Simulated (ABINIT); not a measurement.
# Beyond one shot: BP (P6_3mc)

Aim: iterate the self-energy on BP (P6_3mc) and follow the gap from cycle to cycle.

Main program and level: ABINIT 10.8.3; LDA and many-body steps on it, plane waves.

This is a report of a sequence of runs, with most program output left out.

### Step 1. Set-up

It takes space group P6_3mc (No. 186, hexagonal). Conventional cell: a = 3.188 Å, b = 3.188 Å, c = 5.290 Å, α = 90.00°, β = 90.00°, γ = 120.00°. Nearest to B lie 4 P at 1.96 to 1.98 Å. Nearest to P lie 4 B at 1.96 to 1.98 Å. Farther neighbours are not listed.

Coordinates:

```cif
data_structure
_symmetry_space_group_name_H-M 'P6_3mc'
_symmetry_Int_Tables_number 186
_cell_length_a 3.1883
_cell_length_b 3.1883
_cell_length_c 5.2901
_cell_angle_alpha 90.000
_cell_angle_beta 90.000
_cell_angle_gamma 120.000
_cell_volume 46.57
loop_
_atom_site_label
_atom_site_type_symbol
_atom_site_symmetry_multiplicity
_atom_site_Wyckoff_symbol
_atom_site_fract_x
_atom_site_fract_y
_atom_site_fract_z
_atom_site_occupancy
B1 B 2 b 0.66667 0.33333 0.50041 1
P1 P 2 b 0.66667 0.33333 0.87459 1
```

The cell and positions are those that the Materials Project relaxed with its own functionals (PBE, PBE+U or r2SCAN), kept fixed. This is not the form that BP usually takes at ambient conditions.

### Step 2. Empty states on the mesh, 3×3×2 mesh, 38 bands

This step: ABINIT 10.8.3; DFT, LDA, plane waves, norm-conserving pseudopotentials.

The sums over transitions need many empty states on a uniform mesh; this step solves for them.

Input file run.abi:

```
acell 3*1.0 Angstrom
rprim 
  3.188315636131 0.000000000018 0.000000000000
  -1.594157818081 2.761162336164 0.000000000000
  0.000000000000 0.000000000000 5.290073530000
ntypat 2
znucl 5 15
natom 4
typat 1 1 2 2
xred 
  0.666666666667 0.333333333333 0.500407340000
  0.333333333333 0.666666666667 0.000407340000
  0.666666666667 0.333333333333 0.874592660000
  0.333333333333 0.666666666667 0.374592660000
pp_dirpath "pseudos"
pseudos "B.upf, P.upf"
ecut 34
ngkpt 3 3 2
nshiftk 1
shiftk 0 0 0
kptopt 1
chksymbreak 0
iscf -2
irdden 1
istwfk *1
nband 38
nbdbuf 4
tolwfr 1e-09
nstep 60
prtvol 0
indata_prefix "in"
outdata_prefix "out"
tmpdata_prefix "tmp"
```

Started as:

```
$ OMP_NUM_THREADS=1 mpirun -n 4 abinit run.abi > log
```

Elapsed: 4.9 s, on 4 MPI ranks of Arm Neoverse V2, shared host; peak memory 0.25 GiB.

Numbers from this step:

| Item | Value |
| --- | --- |
| gap | 0.9249 eV |
| k of the valence top | 0, 0, 0 |
| k of the conduction bottom | 0.3333, 0.3333, 0 |
| least direct gap | 2.730 eV |
| k points computed | 6 |
| lowest point of the top converged band, above the valence top | 26.14 eV |

On this mesh the gap is 0.925 eV.

The density comes from a self-consistent run that is not shown.

### Step 3. Screening, 3×3×2 mesh, 34 bands, screening to 87.1 eV

The RPA dielectric matrix is built and inverted for each q.

This step: RPA screening on LDA, plane waves, norm-conserving pseudopotentials.

Edit run.abi of step 2 so:

```diff
@@ -22,10 +22,11 @@
 chksymbreak 0
-iscf -2
-irdden 1
 istwfk *1
-nband 38
-nbdbuf 4
-tolwfr 1e-09
-nstep 60
-prtvol 0
+occopt 1
+irdwfk 1
+optdriver 3
+nband 34
+ecuteps 3.2
+inclvkb 2
+awtr 1
+symchi 1
 indata_prefix "in"
```

Elapsed: 2.8 s, on 4 MPI ranks; peak memory 0.1 GiB.

Numbers from this step:

| Property | Result |
| --- | --- |
| ε∞ with local fields, on this mesh, along the program's q direction | 12.95 |
| the same without local fields | 14.28 |
| plasma frequency | 21.77 eV |
| plane waves in the screening matrix | 99 |

Local fields lower ε∞ by 9 %. On a Γ-centred mesh this coarse the value itself is usually too large, while a short band sum pulls it down.

### Step 4. G0W0

The self-energy is evaluated for the states that the input lists, and the levels follow from it, in one-shot runs by the linearised quasiparticle equation.

This step: G0W0 on LDA, plane waves, norm-conserving pseudopotentials.

Edit run.abi of step 3 so:

```diff
@@ -25,8 +25,17 @@
 irdwfk 1
-optdriver 3
+optdriver 4
 nband 34
+gwcalctyp 0
+ecutsigx 34
+symsigma 1
+nkptgw 2
+kptgw 
+  0.0000000000 0.0000000000 0.0000000000
+  0.3333333333 0.3333333333 0.0000000000
+bdgw 
+  7 10
+  6 11
 ecuteps 3.2
-inclvkb 2
-awtr 1
-symchi 1
+irdscr 1
+ppmodel 1
 indata_prefix "in"
```

Elapsed: 2.2 s, on 4 MPI ranks; peak memory 0.1 GiB.

Numbers from this step:

```yaml
g0w0_gap_on_the_points_computed: 1.584 eV
starting_gap_on_the_mesh: 0.9249 eV
k_of_the_valence_top: 0, 0, 0
k_of_the_conduction_bottom: 0.3333, 0.3333, 0
z_at_the_valence_top: 0.801
z_at_the_conduction_bottom: 0.821
least_direct_g0w0_gap_on_the_computed_points: 3.553 eV
```

The gap on the mesh goes from 0.92 eV to 1.58 eV, a correction of +0.66 eV.

### Step 5. QSGW, cycle 1

This step: QSGW on LDA, plane waves, norm-conserving pseudopotentials.

Edit run.abi of step 4 so:

```diff
@@ -27,12 +27,20 @@
 nband 34
-gwcalctyp 0
+gwcalctyp 28
 ecutsigx 34
-symsigma 1
-nkptgw 2
+symsigma 0
+nkptgw 6
 kptgw 
   0.0000000000 0.0000000000 0.0000000000
+  0.3333333333 0.0000000000 0.0000000000
   0.3333333333 0.3333333333 0.0000000000
+  0.0000000000 0.0000000000 0.5000000000
+  0.3333333333 0.0000000000 0.5000000000
+  0.3333333333 0.3333333333 0.5000000000
 bdgw 
-  7 10
-  6 11
+  1 14
+  1 14
+  1 14
+  1 14
+  1 14
+  1 14
 ecuteps 3.2
@@ -40,2 +48,3 @@
 ppmodel 1
+rhoqpmix 0.3
 indata_prefix "in"
```

Wall time 6.7 s (4 MPI ranks); peak memory 0.57 GiB.

Numbers from this step:

```yaml
quasiparticle_gap_on_the_mesh: 1.746 eV
gap_of_the_density_functional_on_the_mesh: 0.9249 eV
k_of_the_valence_top: 0, 0, 0
k_of_the_conduction_bottom: 0.3333, 0.3333, 0
z_at_the_valence_top: 1
z_at_the_conduction_bottom: 1
least_direct_quasiparticle_gap_on_the_computed_points: 3.804 eV
```

Against G0W0 in ABINIT (3×3×2 mesh, 34 bands, screening to 87.1 eV, Godby-Needs plasmon pole), the gap moves by +0.162 eV.

### Step 6. Screening, 3×3×2 mesh, 34 bands, screening to 87.1 eV

This step: RPA screening on LDA, plane waves, norm-conserving pseudopotentials.

Input file run.abi:

```
acell 3*1.0 Angstrom
rprim 
  3.188315636131 0.000000000018 0.000000000000
  -1.594157818081 2.761162336164 0.000000000000
  0.000000000000 0.000000000000 5.290073530000
ntypat 2
znucl 5 15
natom 4
typat 1 1 2 2
xred 
  0.666666666667 0.333333333333 0.500407340000
  0.333333333333 0.666666666667 0.000407340000
  0.666666666667 0.333333333333 0.874592660000
  0.333333333333 0.666666666667 0.374592660000
pp_dirpath "pseudos"
pseudos "B.upf, P.upf"
ecut 34
ngkpt 3 3 2
nshiftk 1
shiftk 0 0 0
kptopt 1
chksymbreak 0
istwfk *1
occopt 1
irdwfk 1
optdriver 3
nband 34
ecuteps 3.2
inclvkb 2
awtr 1
symchi 1
gwcalctyp 28
mbpt_sciss 1.153 eV
nqptdm 1
qptdm 
  0 0 0
indata_prefix "in"
outdata_prefix "out"
tmpdata_prefix "tmp"
```

The job ended after 2.3 s (4 MPI ranks; peak memory 0.1 GiB).

Numbers from this step:

| Item | Value |
| --- | --- |
| ε∞ with local fields, on this mesh, along the program's q direction | 11.00 |
| the same without local fields | 11.97 |
| plasma frequency | 21.77 eV |
| plane waves in the screening matrix | 99 |

This screening uses the functional's bands under a rigid shift, the mean opening of the cycle before.

### Step 7. Screening, 3×3×2 mesh, 34 bands, screening to 87.1 eV

This step: RPA screening on LDA from quasiparticle energies and orbitals, plane waves, norm-conserving pseudopotentials.

Edit run.abi of step 6 so:

```diff
@@ -31,7 +31,11 @@
 symchi 1
+irdqps 1
 gwcalctyp 28
-mbpt_sciss 1.153 eV
-nqptdm 1
+nqptdm 5
 qptdm 
-  0 0 0
+  0.3333333333 0.0000000000 0.0000000000
+  0.3333333333 0.3333333333 0.0000000000
+  0.0000000000 0.0000000000 0.5000000000
+  0.3333333333 0.0000000000 0.5000000000
+  0.3333333333 0.3333333333 0.5000000000
 indata_prefix "in"
```

Input file mrgscr.stdin:

```
2
merged
q0_SCR
out_SCR
1
```

Started as:

```
$ OMP_NUM_THREADS=1 mpirun -n 4 abinit run.abi > log; mrgscr < mrgscr.stdin
```

Elapsed: 2.3 s, on 4 MPI ranks; peak memory 0.08 GiB; 8.7 s of CPU time.

This step gave:

```yaml
plasma_frequency: 21.77 eV
plane_waves_in_the_screening_matrix: 99
```

This screening reads the quasiparticle levels of the cycle before.

### Step 8. QSGW, cycle 2

The corrected levels of the last cycle go back in.

This step: QSGW on LDA, plane waves, norm-conserving pseudopotentials.

Edit run.abi of step 7 so:

```diff
@@ -25,12 +25,10 @@
 irdwfk 1
-optdriver 3
+optdriver 4
 nband 34
-ecuteps 3.2
-inclvkb 2
-awtr 1
-symchi 1
-irdqps 1
 gwcalctyp 28
-nqptdm 5
-qptdm 
+ecutsigx 34
+symsigma 0
+nkptgw 6
+kptgw 
+  0.0000000000 0.0000000000 0.0000000000
   0.3333333333 0.0000000000 0.0000000000
@@ -40,2 +38,14 @@
   0.3333333333 0.3333333333 0.5000000000
+bdgw 
+  1 14
+  1 14
+  1 14
+  1 14
+  1 14
+  1 14
+ecuteps 3.2
+irdscr 1
+ppmodel 1
+irdqps 1
+rhoqpmix 0.3
 indata_prefix "in"
```

Started as:

```
$ OMP_NUM_THREADS=1 mpirun -n 4 abinit run.abi > log
```

Elapsed: 6.9 s, on 4 MPI ranks; peak memory 0.57 GiB.

This step gave:

| Quantity | Value |
| --- | --- |
| quasiparticle gap on the mesh | 1.841 eV |
| gap of the density functional on the mesh | 0.9249 eV |
| k of the valence top | 0, 0, 0 |
| k of the conduction bottom | 0.3333, 0.3333, 0 |
| least direct quasiparticle gap on the computed points | 3.859 eV |

Against the cycle before, the gap moves by +0.095 eV.

### Step 9. Screening, 3×3×2 mesh, 34 bands, screening to 87.1 eV

This step: RPA screening on LDA, plane waves, norm-conserving pseudopotentials.

Input file run.abi:

```
acell 3*1.0 Angstrom
rprim 
  3.188315636131 0.000000000018 0.000000000000
  -1.594157818081 2.761162336164 0.000000000000
  0.000000000000 0.000000000000 5.290073530000
ntypat 2
znucl 5 15
natom 4
typat 1 1 2 2
xred 
  0.666666666667 0.333333333333 0.500407340000
  0.333333333333 0.666666666667 0.000407340000
  0.666666666667 0.333333333333 0.874592660000
  0.333333333333 0.666666666667 0.374592660000
pp_dirpath "pseudos"
pseudos "B.upf, P.upf"
ecut 34
ngkpt 3 3 2
nshiftk 1
shiftk 0 0 0
kptopt 1
chksymbreak 0
istwfk *1
occopt 1
irdwfk 1
optdriver 3
nband 34
ecuteps 3.2
inclvkb 2
awtr 1
symchi 1
gwcalctyp 28
mbpt_sciss 1.213 eV
nqptdm 1
qptdm 
  0 0 0
indata_prefix "in"
outdata_prefix "out"
tmpdata_prefix "tmp"
```

Elapsed: 2.4 s, on 4 MPI ranks; peak memory 0.1 GiB; 9.1 s of CPU time.

Numbers from this step:

| Item | Value |
| --- | --- |
| ε∞ with local fields, on this mesh, along the program's q direction | 10.92 |
| the same without local fields | 11.87 |
| plasma frequency | 21.77 eV |
| plane waves in the screening matrix | 99 |

This screening uses the functional's bands under a rigid shift, the mean opening of the cycle before.

### Step 10. Screening, 3×3×2 mesh, 34 bands, screening to 87.1 eV

This step: RPA screening on LDA from quasiparticle energies and orbitals, plane waves, norm-conserving pseudopotentials.

Edit run.abi of step 9 so:

```diff
@@ -31,7 +31,11 @@
 symchi 1
+irdqps 1
 gwcalctyp 28
-mbpt_sciss 1.213 eV
-nqptdm 1
+nqptdm 5
 qptdm 
-  0 0 0
+  0.3333333333 0.0000000000 0.0000000000
+  0.3333333333 0.3333333333 0.0000000000
+  0.0000000000 0.0000000000 0.5000000000
+  0.3333333333 0.0000000000 0.5000000000
+  0.3333333333 0.3333333333 0.5000000000
 indata_prefix "in"
```

mrgscr.stdin is that of step 7.

Started as:

```
$ OMP_NUM_THREADS=1 mpirun -n 4 abinit run.abi > log; mrgscr < mrgscr.stdin
```

Run time: 2.3 s. Hardware: 4 MPI ranks; peak memory 0.08 GiB.

This step gave:

```
plasma frequency                    : 21.77 eV
plane waves in the screening matrix : 99
```

This screening reads the quasiparticle levels of the cycle before.

### Step 11. QSGW, cycle 3

This step: QSGW on LDA, plane waves, norm-conserving pseudopotentials.

Edit run.abi of step 10 so:

```diff
@@ -25,12 +25,10 @@
 irdwfk 1
-optdriver 3
+optdriver 4
 nband 34
-ecuteps 3.2
-inclvkb 2
-awtr 1
-symchi 1
-irdqps 1
 gwcalctyp 28
-nqptdm 5
-qptdm 
+ecutsigx 34
+symsigma 0
+nkptgw 6
+kptgw 
+  0.0000000000 0.0000000000 0.0000000000
   0.3333333333 0.0000000000 0.0000000000
@@ -40,2 +38,14 @@
   0.3333333333 0.3333333333 0.5000000000
+bdgw 
+  1 14
+  1 14
+  1 14
+  1 14
+  1 14
+  1 14
+ecuteps 3.2
+irdscr 1
+ppmodel 1
+irdqps 1
+rhoqpmix 0.3
 indata_prefix "in"
```

Started as:

```
$ OMP_NUM_THREADS=1 mpirun -n 4 abinit run.abi > log
```

Wall time 6.8 s (4 MPI ranks); peak memory 0.57 GiB; 27 s of CPU time.

This step gave:

| Item | Value |
| --- | --- |
| quasiparticle gap on the mesh | 1.853 eV |
| gap of the density functional on the mesh | 0.9249 eV |
| k of the valence top | 0, 0, 0 |
| k of the conduction bottom | 0.3333, 0.3333, 0 |
| least direct quasiparticle gap on the computed points | 3.877 eV |

Against the cycle before, the gap moves by +0.012 eV.

### Step 12. Screening, 3×3×2 mesh, 34 bands, screening to 87.1 eV

This step: RPA screening on LDA, plane waves, norm-conserving pseudopotentials.

Input file run.abi:

```
acell 3*1.0 Angstrom
rprim 
  3.188315636131 0.000000000018 0.000000000000
  -1.594157818081 2.761162336164 0.000000000000
  0.000000000000 0.000000000000 5.290073530000
ntypat 2
znucl 5 15
natom 4
typat 1 1 2 2
xred 
  0.666666666667 0.333333333333 0.500407340000
  0.333333333333 0.666666666667 0.000407340000
  0.666666666667 0.333333333333 0.874592660000
  0.333333333333 0.666666666667 0.374592660000
pp_dirpath "pseudos"
pseudos "B.upf, P.upf"
ecut 34
ngkpt 3 3 2
nshiftk 1
shiftk 0 0 0
kptopt 1
chksymbreak 0
istwfk *1
occopt 1
irdwfk 1
optdriver 3
nband 34
ecuteps 3.2
inclvkb 2
awtr 1
symchi 1
gwcalctyp 28
mbpt_sciss 1.230 eV
nqptdm 1
qptdm 
  0 0 0
indata_prefix "in"
outdata_prefix "out"
tmpdata_prefix "tmp"
```

Wall time 2.4 s (4 MPI ranks); peak memory 0.1 GiB.

Numbers from this step:

| Property | Result |
| --- | --- |
| ε∞ with local fields, on this mesh, along the program's q direction | 10.90 |
| the same without local fields | 11.85 |
| plasma frequency | 21.77 eV |
| plane waves in the screening matrix | 99 |

This screening uses the functional's bands under a rigid shift, the mean opening of the cycle before.

### Step 13. Screening, 3×3×2 mesh, 34 bands, screening to 87.1 eV

This step: RPA screening on LDA from quasiparticle energies and orbitals, plane waves, norm-conserving pseudopotentials.

Edit run.abi of step 12 so:

```diff
@@ -31,7 +31,11 @@
 symchi 1
+irdqps 1
 gwcalctyp 28
-mbpt_sciss 1.230 eV
-nqptdm 1
+nqptdm 5
 qptdm 
-  0 0 0
+  0.3333333333 0.0000000000 0.0000000000
+  0.3333333333 0.3333333333 0.0000000000
+  0.0000000000 0.0000000000 0.5000000000
+  0.3333333333 0.0000000000 0.5000000000
+  0.3333333333 0.3333333333 0.5000000000
 indata_prefix "in"
```

mrgscr.stdin is that of step 10.

Started as:

```
$ OMP_NUM_THREADS=1 mpirun -n 4 abinit run.abi > log; mrgscr < mrgscr.stdin
```

Elapsed: 2.3 s, on 4 MPI ranks; peak memory 0.08 GiB; 8.8 s of CPU time.

Numbers from this step:

| Property | Result |
| --- | --- |
| plasma frequency | 21.77 eV |
| plane waves in the screening matrix | 99 |

This screening reads the quasiparticle levels of the cycle before.

### Step 14. QSGW, cycle 4

This step: QSGW on LDA, plane waves, norm-conserving pseudopotentials.

Edit run.abi of step 13 so:

```diff
@@ -25,12 +25,10 @@
 irdwfk 1
-optdriver 3
+optdriver 4
 nband 34
-ecuteps 3.2
-inclvkb 2
-awtr 1
-symchi 1
-irdqps 1
 gwcalctyp 28
-nqptdm 5
-qptdm 
+ecutsigx 34
+symsigma 0
+nkptgw 6
+kptgw 
+  0.0000000000 0.0000000000 0.0000000000
   0.3333333333 0.0000000000 0.0000000000
@@ -40,2 +38,14 @@
   0.3333333333 0.3333333333 0.5000000000
+bdgw 
+  1 14
+  1 14
+  1 14
+  1 14
+  1 14
+  1 14
+ecuteps 3.2
+irdscr 1
+ppmodel 1
+irdqps 1
+rhoqpmix 0.3
 indata_prefix "in"
```

Started as:

```
$ OMP_NUM_THREADS=1 mpirun -n 4 abinit run.abi > log
```

Wall time 6.8 s (4 MPI ranks); peak memory 0.57 GiB; 27 s of CPU time.

This step gave:

```
quasiparticle gap on the mesh                         : 1.854 eV
gap of the density functional on the mesh             : 0.9249 eV
k of the valence top                                  : 0, 0, 0
k of the conduction bottom                            : 0.3333, 0.3333, 0
least direct quasiparticle gap on the computed points : 3.882 eV
```

Against the cycle before, the gap moves by +0.001 eV.

### Step 15. Screening, 3×3×2 mesh, 34 bands, screening to 87.1 eV

This step: RPA screening on LDA, plane waves, norm-conserving pseudopotentials.

Input file run.abi:

```
acell 3*1.0 Angstrom
rprim 
  3.188315636131 0.000000000018 0.000000000000
  -1.594157818081 2.761162336164 0.000000000000
  0.000000000000 0.000000000000 5.290073530000
ntypat 2
znucl 5 15
natom 4
typat 1 1 2 2
xred 
  0.666666666667 0.333333333333 0.500407340000
  0.333333333333 0.666666666667 0.000407340000
  0.666666666667 0.333333333333 0.874592660000
  0.333333333333 0.666666666667 0.374592660000
pp_dirpath "pseudos"
pseudos "B.upf, P.upf"
ecut 34
ngkpt 3 3 2
nshiftk 1
shiftk 0 0 0
kptopt 1
chksymbreak 0
istwfk *1
occopt 1
irdwfk 1
optdriver 3
nband 34
ecuteps 3.2
inclvkb 2
awtr 1
symchi 1
gwcalctyp 28
mbpt_sciss 1.231 eV
nqptdm 1
qptdm 
  0 0 0
indata_prefix "in"
outdata_prefix "out"
tmpdata_prefix "tmp"
```

Elapsed: 2.3 s, on 4 MPI ranks; peak memory 0.1 GiB; 9 s of CPU time.

Numbers from this step:

```yaml
eps_infinity_with_local_fields_on_this_mesh_along_the_program_s_q_direction: 10.89
the_same_without_local_fields: 11.84
plasma_frequency: 21.77 eV
plane_waves_in_the_screening_matrix: 99
```

This screening uses the functional's bands under a rigid shift, the mean opening of the cycle before.

### Step 16. Screening, 3×3×2 mesh, 34 bands, screening to 87.1 eV

This step: RPA screening on LDA from quasiparticle energies and orbitals, plane waves, norm-conserving pseudopotentials.

Edit run.abi of step 15 so:

```diff
@@ -31,7 +31,11 @@
 symchi 1
+irdqps 1
 gwcalctyp 28
-mbpt_sciss 1.231 eV
-nqptdm 1
+nqptdm 5
 qptdm 
-  0 0 0
+  0.3333333333 0.0000000000 0.0000000000
+  0.3333333333 0.3333333333 0.0000000000
+  0.0000000000 0.0000000000 0.5000000000
+  0.3333333333 0.0000000000 0.5000000000
+  0.3333333333 0.3333333333 0.5000000000
 indata_prefix "in"
```

mrgscr.stdin is that of step 13.

Started as:

```
$ OMP_NUM_THREADS=1 mpirun -n 4 abinit run.abi > log; mrgscr < mrgscr.stdin
```

The job ended after 2.3 s (4 MPI ranks; peak memory 0.08 GiB; 8.7 s of CPU time).

This step gave:

* plasma frequency: 21.77 eV
* plane waves in the screening matrix: 99

This screening reads the quasiparticle levels of the cycle before.

### Step 17. QSGW, cycle 5

This step: QSGW on LDA, plane waves, norm-conserving pseudopotentials.

Edit run.abi of step 16 so:

```diff
@@ -25,12 +25,10 @@
 irdwfk 1
-optdriver 3
+optdriver 4
 nband 34
-ecuteps 3.2
-inclvkb 2
-awtr 1
-symchi 1
-irdqps 1
 gwcalctyp 28
-nqptdm 5
-qptdm 
+ecutsigx 34
+symsigma 0
+nkptgw 6
+kptgw 
+  0.0000000000 0.0000000000 0.0000000000
   0.3333333333 0.0000000000 0.0000000000
@@ -40,2 +38,14 @@
   0.3333333333 0.3333333333 0.5000000000
+bdgw 
+  1 14
+  1 14
+  1 14
+  1 14
+  1 14
+  1 14
+ecuteps 3.2
+irdscr 1
+ppmodel 1
+irdqps 1
+rhoqpmix 0.3
 indata_prefix "in"
```

Started as:

```
$ OMP_NUM_THREADS=1 mpirun -n 4 abinit run.abi > log
```

The job ended after 6.8 s (4 MPI ranks; peak memory 0.57 GiB).

This step gave:

```yaml
quasiparticle_gap_on_the_mesh: 1.851 eV
gap_of_the_density_functional_on_the_mesh: 0.9249 eV
k_of_the_valence_top: 0, 0, 0
k_of_the_conduction_bottom: 0.3333, 0.3333, 0
least_direct_quasiparticle_gap_on_the_computed_points: 3.882 eV
```

Against the cycle before, the gap moves by −0.003 eV.

### Step 18. Side by side

Times are wall times on 4 MPI ranks of Arm Neoverse V2, shared host, good to a factor of about two. A run's time includes the screening step that it read.

```tsv
run	mesh	bands	screening cutoff (eV)	DFT gap (eV)	gap on the mesh (eV)	direct (eV)	ε∞ used	time
G0W0	3×3×2	34	87.1	0.925	1.584	3.553	12.95	5 s
QSGW, cycle 1	3×3×2	34	87.1	0.925	1.746	3.804	12.95	9.5 s
QSGW, cycle 2	3×3×2	34	87.1	0.925	1.841	3.859	11.00	12 s
QSGW, cycle 3	3×3×2	34	87.1	0.925	1.853	3.877	10.92	11 s
QSGW, cycle 4	3×3×2	34	87.1	0.925	1.854	3.882	10.90	11 s
QSGW, cycle 5	3×3×2	34	87.1	0.925	1.851	3.882	10.89	11 s
```

### Step 19. What came out

| Item | Value |
| --- | --- |
| G0W0 | 1.584 eV |
| QSGW, cycle 1 | 1.746 eV |
| QSGW, cycle 2 | 1.841 eV |
| QSGW, cycle 3 | 1.853 eV |
| QSGW, cycle 4 | 1.854 eV |
| QSGW, cycle 5 | 1.851 eV |
| known limits | not at the basis limit; coarse k mesh |

Only the bands that the input lists are updated; the others, empty or deep, keep the functional's energies or take a rigid shift. QSGW ends at 1.85 eV, +0.27 eV from G0W0, after 5 cycles that took 52 s beside the first screening; the last moved the gap by 0.003 eV. Bands and cutoff are finite, so the gap is not at the basis limit. The miss can reach some tenths of an eV and take either sign; the mesh is an error of its own. The 3×3×2 mesh is coarse for this cell, which bears on the long-range parts of exchange and screening. In the updated screening the q = 0 part is built from Kohn-Sham bands under a rigid shift, the other q from the quasiparticle levels.

[Paths, hosts, dates, memory and timing lines, banners, echoed tables and standing remarks are left out of the program output.]

[Logs are printed without paths, hosts, clocks, repeated set-up lines and the standing remarks that a program may print on its own settings, such as how far it seeks lower states.]

[Runs of the session that timed out or met a known fault of the program may be left out.]

[Hosts, paths, dates, database ids (printed as entryN), source tags and the programs' standing remarks are cut or masked in the printed files.]

[G0W0 gaps are taken among the corrected bands and points alone; a level outside them can change the order at an edge.]

[Where the unnamed code stands beside ABINIT at settings called matched, ABINIT's density can come from a denser mesh and the files from another edition; pairs whose starting gaps differed by over 0.03 eV were left out, so agreement reads better than it is.]
